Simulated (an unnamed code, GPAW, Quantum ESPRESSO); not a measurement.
# Bands by layer and vacuum level of monolayer VO2, part 3 of 7

How far below the vacuum do the levels of monolayer VO2 lie, and where along the normal do they sit?

unnamed code, Quantum ESPRESSO 7.5 and GPAW 26.7.0; DFT, PBEsol+U, plane-wave PAW, default files, scalar-relativistic (the session's first sound run).

So far, gap on the k-mesh (eV): step 3 (relaxation) 0.990.

## (4) Layer-resolved bands, DOS and potential (continued)

A(k,E), top over k along the path and E. Zero: valence-band maximum.

Ten even steps from '_' (0.002 eV⁻¹) to '@' (0.433 eV⁻¹), each cell a mean:
```
______........................______....__________........__
______......______....________________..................____
______________________....__________________________________
________________________....________________________________
__________________....______________________........________
________....______________________________..__............__
____________________________________________________________
____________________________________________________________
____________________________________________________________
__________________....::::..........______________..________
__..::++++::..::....--==::..__________..______::++++**--..::
++++--....**@@@@@@##--..::==++======..____..==--____..++@@@@
..........::......::....____..::::--==++**==..______..::....
++==--....__________....::--========++####%%##==--::..______
..::--::..____________--++==------++==::....::==::....______
::....::____________..::....--++++--::..____....::::________
----======------------------::____..::::--::::..::====------
____..::--====--====--::::..__________..::----====--==++====
..::::....................__..........__......________......
..________________________..________________________________
____________________________________________________________
____________________________________________________________
```
Columns: k along the path (Å⁻¹) from 0 to 4.50 (not evenly spaced); rows upwards: E (eV) from -7.19 to 4.98.

A(k,E), middle over k along the path and E. Zero: valence-band maximum.

Ten even steps from '_' (0.02 eV⁻¹) to '@' (2.57 eV⁻¹), each cell a mean:
```
####**++####********##%%%%%%%%####%%%%%%%%##++====++##%%##**
++++**####**--------==--::--========**%%%%%%@@@@@@@@%%**----
++++**==::..____..::==**++--::....::====++********--..______
::::----::..________..--##%%**++====::::==++++==::....______
##****++++++++++**##@@%%****%%@@@@@@@@%%##**######%%##++++++
**********######**++==**%%%%%%####%%@@@@%%##++**####**######
====----====::::--==::..__..::--==--........::::....--==--::
____________--==::______________________________________::==
______....__________________________________________________
__..--::::--::__..::--::::::::::::::....________::==----::__
==--::::::..::++--..::::..____........::------++==----::::++
----..__..==**++##++::....::::::::....____::==::______--**++
........::::..__..--::..______......::----::..____..::::..__
++==--......________::..----====----==++++**++==--::....____
..::::::..____________::----------++==::....::--::....______
::::::::____________..::::--++****--::::____..::--::________
==++****++--::::::--++****==::____::----==----::--====--::::
____..==##@@@@@@@@@@**--::..__________::==++++**####@@@@@@@@
..::--::::--======----::::..............::::::........--====
::..____________________..::::____..::..____________________
______________________________::::..________________________
____________________________________________________________
```
Columns: k along the path (Å⁻¹) from 0 to 4.50 (not evenly spaced); rows upwards: E (eV) from -7.19 to 4.98.

Peaks of A(k,E) at the labelled points: for each region the eleven nearest the zero at most, each over 6 % of that point's highest, and the highest may be left out; weight and spread sum the levels within three half widths or 0.3 eV, so near peaks share levels. Peaks of the spectral function, the first 40 of 127 rows:

```csv
point,weight on,E (eV),A (1/eV),weight near the peak,rms spread of levels (eV)
S,total,-3.91,8.548,4,0.124
S,total,-2.75,4.026,2,0.143
S,total,-2.35,7.585,3,0.068
S,total,-1.49,5.924,2,0.036
S,total,-0.99,3.522,1,0
S,total,1.51,3.499,1,0
S,total,1.89,3.618,1,0
S,total,2.35,3.608,1,0
S,total,2.73,3.531,1,0
S,total,3.69,3.468,1,0
S,total,4.11,3.558,1,0
S,top,-5.51,0.146,0.077,0.115
S,top,-3.91,0.381,0.146,0.088
S,top,-2.75,0.293,0.162,0.143
S,top,-2.45,0.357,0.132,0.068
S,top,-1.49,0.541,0.19,0.036
S,top,1.51,0.075,0.022,0
S,top,1.89,0.038,0.009,0
S,top,2.35,0.093,0.028,0
S,top,4.11,0.06,0.018,0
S,top,4.71,0.067,0.028,0.063
S,top,4.77,0.067,0.028,0.063
S,middle,-3.89,2.348,1.206,0.135
S,middle,-2.75,1.407,0.698,0.143
S,middle,-2.43,1.708,0.726,0.071
S,middle,-2.35,1.738,0.726,0.071
S,middle,-1.49,1.497,0.477,0.036
S,middle,-0.99,2.704,0.821,0
S,middle,1.51,2.502,0.711,0
S,middle,1.89,2.893,0.815,0
S,middle,2.35,2.394,0.642,0
S,middle,2.73,3.047,0.882,0
S,middle,3.69,2.904,0.847,0
Γ,total,-4.89,8.263,4,0.091
Γ,total,-4.77,7.852,4,0.091
Γ,total,-4.35,3.857,1,0
Γ,total,-1.51,6.596,2,0.036
Γ,total,-1.13,11.29,5,0.129
Γ,total,-0.85,4.796,4,0.123
Γ,total,0.99,3.32,1,0
```

The DOS has structure finer than the step of the table below, so its rows give means over 1 eV, whole bins alone (the curve runs from -20.4 to 8.64 eV). Peaks (eV: height): total -17.0: 5.49, -4.8: 3.85, -2.7: 4.11, 4.6: 4.36; O 2p -4.8: 2.63, -2.7: 3.26, -1.0: 2.54, 4.6: 1.30; V 3d 1.8: 2.38, 2.7: 3.21, 4.0: 2.32, 4.6: 2.78; V 4p* 7.4: 0.780, 7.9: 0.961; O 2s -17.0: 4.98.

* holds the states left over by the projection beside any projected weight of its own. Table of DOS by E, zero at the valence-band maximum; means over each step; values in states/eV/cell:

| E (eV) | total | O 2p | V 3d | V 4p* | O 2s | V 4s |
| --- | --- | --- | --- | --- | --- | --- |
| -19 | 0.0780 | 0.00179 | 0.00132 | 2.1e-4 | 0.0504 | 0.0242 |
| -18 | 0.917 | 0.0196 | 0.0271 | 0.0110 | 0.688 | 0.169 |
| -17 | 2.97 | 0.0234 | 0.223 | 0.0344 | 2.63 | 0.0471 |
| -16 | 0.0383 | 1.5e-5 | 8.7e-4 | 4.1e-4 | 0.0368 | 6.7e-6 |
| -15 | 0 | 0 | 0 | 0 | 0 | 0 |
| -14 | 0 | 0 | 0 | 0 | 0 | 0 |
| -13 | 0 | 0 | 0 | 0 | 0 | 0 |
| -12 | 0 | 0 | 0 | 0 | 0 | 0 |
| -11 | 0 | 0 | 0 | 0 | 0 | 0 |
| -10 | 0 | 0 | 0 | 0 | 0 | 0 |
| -9 | 0 | 0 | 0 | 0 | 0 | 0 |
| -8 | 0 | 0 | 0 | 0 | 0 | 0 |
| -7 | 1.1e-4 | 6.4e-5 | 4.4e-5 | 0 | 0 | 4.8e-6 |
| -6 | 0.289 | 0.176 | 0.0968 | 0.00209 | 0.00414 | 0.0101 |
| -5 | 2.72 | 1.83 | 0.778 | 0.0318 | 0.0341 | 0.0419 |
| -4 | 2.79 | 2.08 | 0.580 | 0.0363 | 0.0557 | 0.0383 |
| -3 | 2.65 | 2.03 | 0.509 | 0.0395 | 0.0381 | 0.0327 |
| -2 | 1.99 | 1.68 | 0.251 | 0.0292 | 0.0207 | 0.00769 |
| -1 | 1.96 | 1.57 | 0.355 | 0.0202 | 0.00663 | 0.00394 |
| 0 | 0.611 | 0.254 | 0.342 | 0.00709 | 0.00439 | 0.00439 |
| 1 | 0.191 | 0.0254 | 0.161 | 0.00196 | 0.00148 | 0.00102 |
| 2 | 2.40 | 0.416 | 1.92 | 0.0314 | 0.0102 | 0.0150 |
| 3 | 1.59 | 0.184 | 1.37 | 0.0146 | 0.00510 | 0.00863 |
| 4 | 2.33 | 0.505 | 1.67 | 0.0488 | 0.0919 | 0.0111 |
| 5 | 2.41 | 0.746 | 1.53 | 0.0523 | 0.0749 | 0.00913 |
| 6 | 0.0966 | 0.0346 | 0.0570 | 0.00242 | 9.4e-4 | 0.00164 |
| 7 | 0.339 | 0.00648 | 0.00305 | 0.226 | 0.0285 | 0.0747 |
| 8 | 0.852 | 0.0146 | 0.00580 | 0.685 | 0.0315 | 0.115 |

Simulated valence spectra by photon energy, shown to 13 eV, since a deeper line would dwarf them at some energies; the 100 % can be that line's tail at the edge; this run's widths, added to any smearing of the DOS itself: Gaussian 0.3 eV, Lorentzian 0.2 eV plus 0.03 an eV of depth. Intensity against binding energy, zero at the valence-band maximum; values in % of the maximum within 13 eV:

```
binding energy (eV)  21.2 eV  40.8 eV  60 eV  1486.7 eV  9251.7 eV
                 -1     1.87     1.97   2.02       2.28       2.34
                  0     20.9     24.1   25.7       26.0       15.4
                  1     69.9     69.7   69.5       57.2       30.5
                  2     56.2     55.2   54.7       48.3       36.6
                  3     80.2     81.0   81.4       80.0       77.5
                  4     83.5     84.9   85.6       90.2       99.1
                  5     74.3     77.9   79.7       80.6       76.6
                  6     12.3     13.2   13.6       15.2       18.1
                  7     2.45     2.60   2.67       3.92       5.93
                  8     1.18     1.27   1.32       2.82       5.27
                  9    0.718    0.809  0.858       2.74       5.84
                 10    0.490    0.592  0.648       3.10       7.12
                 11    0.358    0.486  0.557       3.87       9.31
                 12        -    0.450  0.547       5.27       13.0
```

Maxima picked by a test of local sharpness, so broad peaks and shoulders can be missing; peaks within 0.45 eV of a curve's cut are left out. Valence peaks, by row:

```csv
photon energy (eV),binding energy (eV),height (% of the maximum within 13 eV),main shell,its share (%)
21.2,4.539,93.53,O 2p,79.01
21.2,2.689,100,O 2p,86.42
21.2,1.139,73.72,O 2p,89.69
40.8,17.09,22.24,O 2s,70.94
40.8,4.589,97.51,O 2p,69.43
40.8,2.689,100,O 2p,79.46
40.8,1.089,72.34,O 2p,82.73
60,17.09,34.42,O 2s,78.57
60,4.589,99.52,O 2p,64.98
60,2.689,100,O 2p,75.89
60,1.089,71.73,O 2p,79.69
1487,17.04,640.4,O 2s,98.02
1487,4.539,100,O 2p,43.38
1487,2.689,96.1,O 2p,52.78
1487,1.089,58.32,O 2p,65.51
1487,0.3394,39.25,V 3d,62.88
9252,17.04,1612,O 2s,97.71
9252,4.039,100,O 2s,49.77
9252,2.739,89.39,O 2s,45.03
9252,1.539,34.19,O 2p,44.3
9252,0.2894,23.15,O 2s,33.5
```

From the valence-band maximum. The planar mean, electrostatic potential by z:

z (Å), planar mean, electrostatic potential (eV) and a bar from the least value:
```
      0.0        7.5 ##############################
      0.5        7.5 ##############################
      1.0        7.5 ##############################
      1.5        7.5 ##############################
      2.0        7.5 ##############################
      2.5        7.5 ##############################
      3.0        7.5 ##############################
      3.5        7.5 ##############################
      4.0        7.5 ##############################
      4.5        7.5 ##############################
      5.0        7.5 ##############################
      5.5        7.4 ##############################
      6.0        7.4 ##############################
      6.5        6.9 #############################
      7.0        2.7 #######################
      7.5       -6.6 ########
      8.0      -11.6 
      8.5      -11.1 #
      9.0      -11.5 
      9.5       -5.4 ##########
     10.0        4.0 #########################
     10.5        7.0 #############################
     11.0        7.4 ##############################
     11.5        7.4 ##############################
     12.0        7.5 ##############################
     12.5        7.5 ##############################
     13.0        7.5 ##############################
     13.5        7.5 ##############################
     14.0        7.5 ##############################
     14.5        7.5 ##############################
     15.0        7.5 ##############################
     15.5        7.5 ##############################
     16.0        7.5 ##############################
     16.5        7.5 ##############################
```

The intensity has structure finer than the step of the table below, so its rows give means over 1 eV, whole bins alone (the curve runs from -20.4 to 1.44 eV). Peaks (eV: height): O K -4.5: 88.1, -2.7: 99.9, -1.3: 78.9; O K, E along x -4.6: 104, -2.6: 100; O K, E along y -4.6: 99.8, -2.7: 99.7; O K, E along z -4.2: 66.1, -2.7: 102, -1.2: 132; V L-alpha -17.2: 18.7, -4.7: 99.8, -2.8: 68.2, -0.4: 64.1.

Shapes are the site's partial DOS without matrix elements, which overweights lines from ligand s bands. Intensity against emission energy less the core level's binding energy, zero at the valence-band maximum; means over each step; values in % of the unpolarised maximum:

| emission energy less the core level's binding energy (eV) | O K | O K, E along x | O K, E along y | O K, E along z | V L-alpha |
| --- | --- | --- | --- | --- | --- |
| -19 | 0.255 | 0.118 | 0.116 | 0.531 | 1.64 |
| -18 | 0.721 | 0.301 | 0.296 | 1.57 | 7.36 |
| -17 | 0.767 | 0.352 | 0.342 | 1.61 | 15.9 |
| -16 | 0.241 | 0.160 | 0.157 | 0.406 | 4.31 |
| -15 | 0.158 | 0.143 | 0.142 | 0.189 | 1.11 |
| -14 | 0.164 | 0.164 | 0.163 | 0.167 | 0.612 |
| -13 | 0.191 | 0.198 | 0.197 | 0.178 | 0.477 |
| -12 | 0.236 | 0.250 | 0.248 | 0.209 | 0.458 |
| -11 | 0.304 | 0.327 | 0.324 | 0.261 | 0.511 |
| -10 | 0.414 | 0.451 | 0.446 | 0.345 | 0.642 |
| -9 | 0.607 | 0.670 | 0.660 | 0.491 | 0.906 |
| -8 | 1.00 | 1.13 | 1.10 | 0.779 | 1.50 |
| -7 | 2.26 | 2.70 | 2.45 | 1.64 | 3.61 |
| -6 | 14.0 | 17.3 | 15.7 | 9.22 | 21.4 |
| -5 | 66.5 | 78.8 | 77.3 | 43.3 | 81.7 |
| -4 | 80.3 | 88.9 | 93.4 | 58.5 | 73.4 |
| -3 | 81.2 | 79.7 | 85.4 | 78.6 | 61.2 |
| -2 | 73.1 | 76.0 | 68.4 | 74.9 | 38.2 |
| -1 | 61.4 | 40.2 | 38.7 | 105 | 46.1 |
| 0 | 13.8 | 8.03 | 8.99 | 24.3 | 40.6 |

Window up to 8.6 eV. Shell moments, by row:

| element | shell | occupied states an atom | centre of occupied part (eV) | rms width of occupied part (eV) | centre up to the window's top (eV) | rms width up to the window's top (eV) |
| --- | --- | --- | --- | --- | --- | --- |
| O | 2s | 1.785 | -16.6 | 2.909 | -15.17 | 6.089 |
| O | 2p | 4.833 | -3.13 | 1.744 | -1.96 | 3.107 |
| V | 4s | 0.3797 | -12.79 | 6.822 | -4.679 | 11.12 |
| V | 4p* | 0.2122 | -6.15 | 5.967 | 5.597 | 5.414 |
| V | 3d | 3.163 | -4.272 | 4.154 | 0.9049 | 4.374 |

Broadened DOS, unweighted empty DOS against E, zero at the valence-band maximum; read off at these points:

E (eV), broadened DOS, unweighted empty DOS (states/eV/cell) and a bar:
```
    -0.96       0.00 
    -0.76       0.00 
    -0.46       0.00 
    -0.26       0.00 
     0.04       0.00 
     0.24       0.00 
     0.54       0.00 
     0.74       0.02 
     0.94       0.09 #
     1.24       0.43 ####
     1.44       1.03 ##########
     1.74       2.22 ######################
     1.94       2.63 #########################
     2.24       2.49 ########################
     2.44       2.54 #########################
     2.64       2.68 ##########################
     2.94       1.73 #################
     3.14       0.88 #########
     3.44       0.93 #########
     3.64       1.62 ################
     3.94       2.55 #########################
     4.14       2.65 ##########################
     4.44       2.80 ###########################
     4.64       3.10 ##############################
     4.84       2.83 ###########################
     5.14       1.90 ##################
     5.34       1.36 #############
     5.64       0.50 #####
     5.84       0.15 #
     6.14       0.01 
     6.34       0.02 
     6.54       0.09 #
     6.84       0.25 ##
     7.04       0.32 ###
     7.34       0.55 #####
     7.54       0.71 #######
     7.84       0.82 ########
     8.04       0.84 ########
```

The spectra weight each projected shell by its atomic cross section (Dirac–Hartree–Slater) and angular factor, for unpolarised light with the analyser at 60° from the beam. Broadening, on top of any smearing of the DOS itself: a Gaussian of 0.3 eV and a Lorentzian of 0.2 eV plus 0.03 times the binding energy (full widths), Fermi edge at 300 K. Each atom is damped by exp[−depth/(λ cos θ)], θ = 0° from the normal, λ from the universal curve. Curves are cut 10 eV under the photon energy, above any shell that the free atom's threshold puts out of reach, or at the lower edge of the window: 11.2 eV at 21.2 eV, 20.4 eV at 40.8 eV, 20.4 eV at 60 eV, 20.4 eV at 1486.7 eV and 20.4 eV at 9251.7 eV. A star in tables and legends marks shells that hold the states left over by the projection (0.6 % of the filled ones), a stand-in for orbitals that the files don't project on. Dipole terms alone, which is rough above 3 keV; no background, satellites or final-state effects.

Share of each shell in the spectrum's area (%), by photon energy:

```
shell  21.2 eV  40.8 eV  60 eV  1486.7 eV  9251.7 eV
 O 2s      0.0      6.6   10.6       75.6       88.8
 O 2p     82.6     68.2   61.6       12.7        2.4
 V 4s      0.0      0.1    0.1        2.2        7.6
 V 3d     17.4     25.1   27.6        9.3        1.0
```

Cost of the run (unnamed code, SCF, states at listed k-points, fields at the nuclei and DOS, PBEsol+U, spin-polarised, VO2, 3 atoms, k-mesh 10×10×1, cutoff 420 eV): 12 s of wall time on 4 threads of AMD EPYC 9R14 (Zen 4), shared host.

[end of part 3 of 7]

[Logs are printed without paths, hosts, clocks, repeated set-up lines and the standing remarks that a program may print on its own settings, such as how far it seeks lower states.]

[Hosts, paths, dates, database ids (printed as entryN), source tags and the programs' standing remarks are cut or masked in the printed files.]

[Maps of the electrostatic potential energy from the unnamed code leave out the sawtooth potential of an applied field or a dipole correction, so their vacuum need not be flat; work functions include it.]
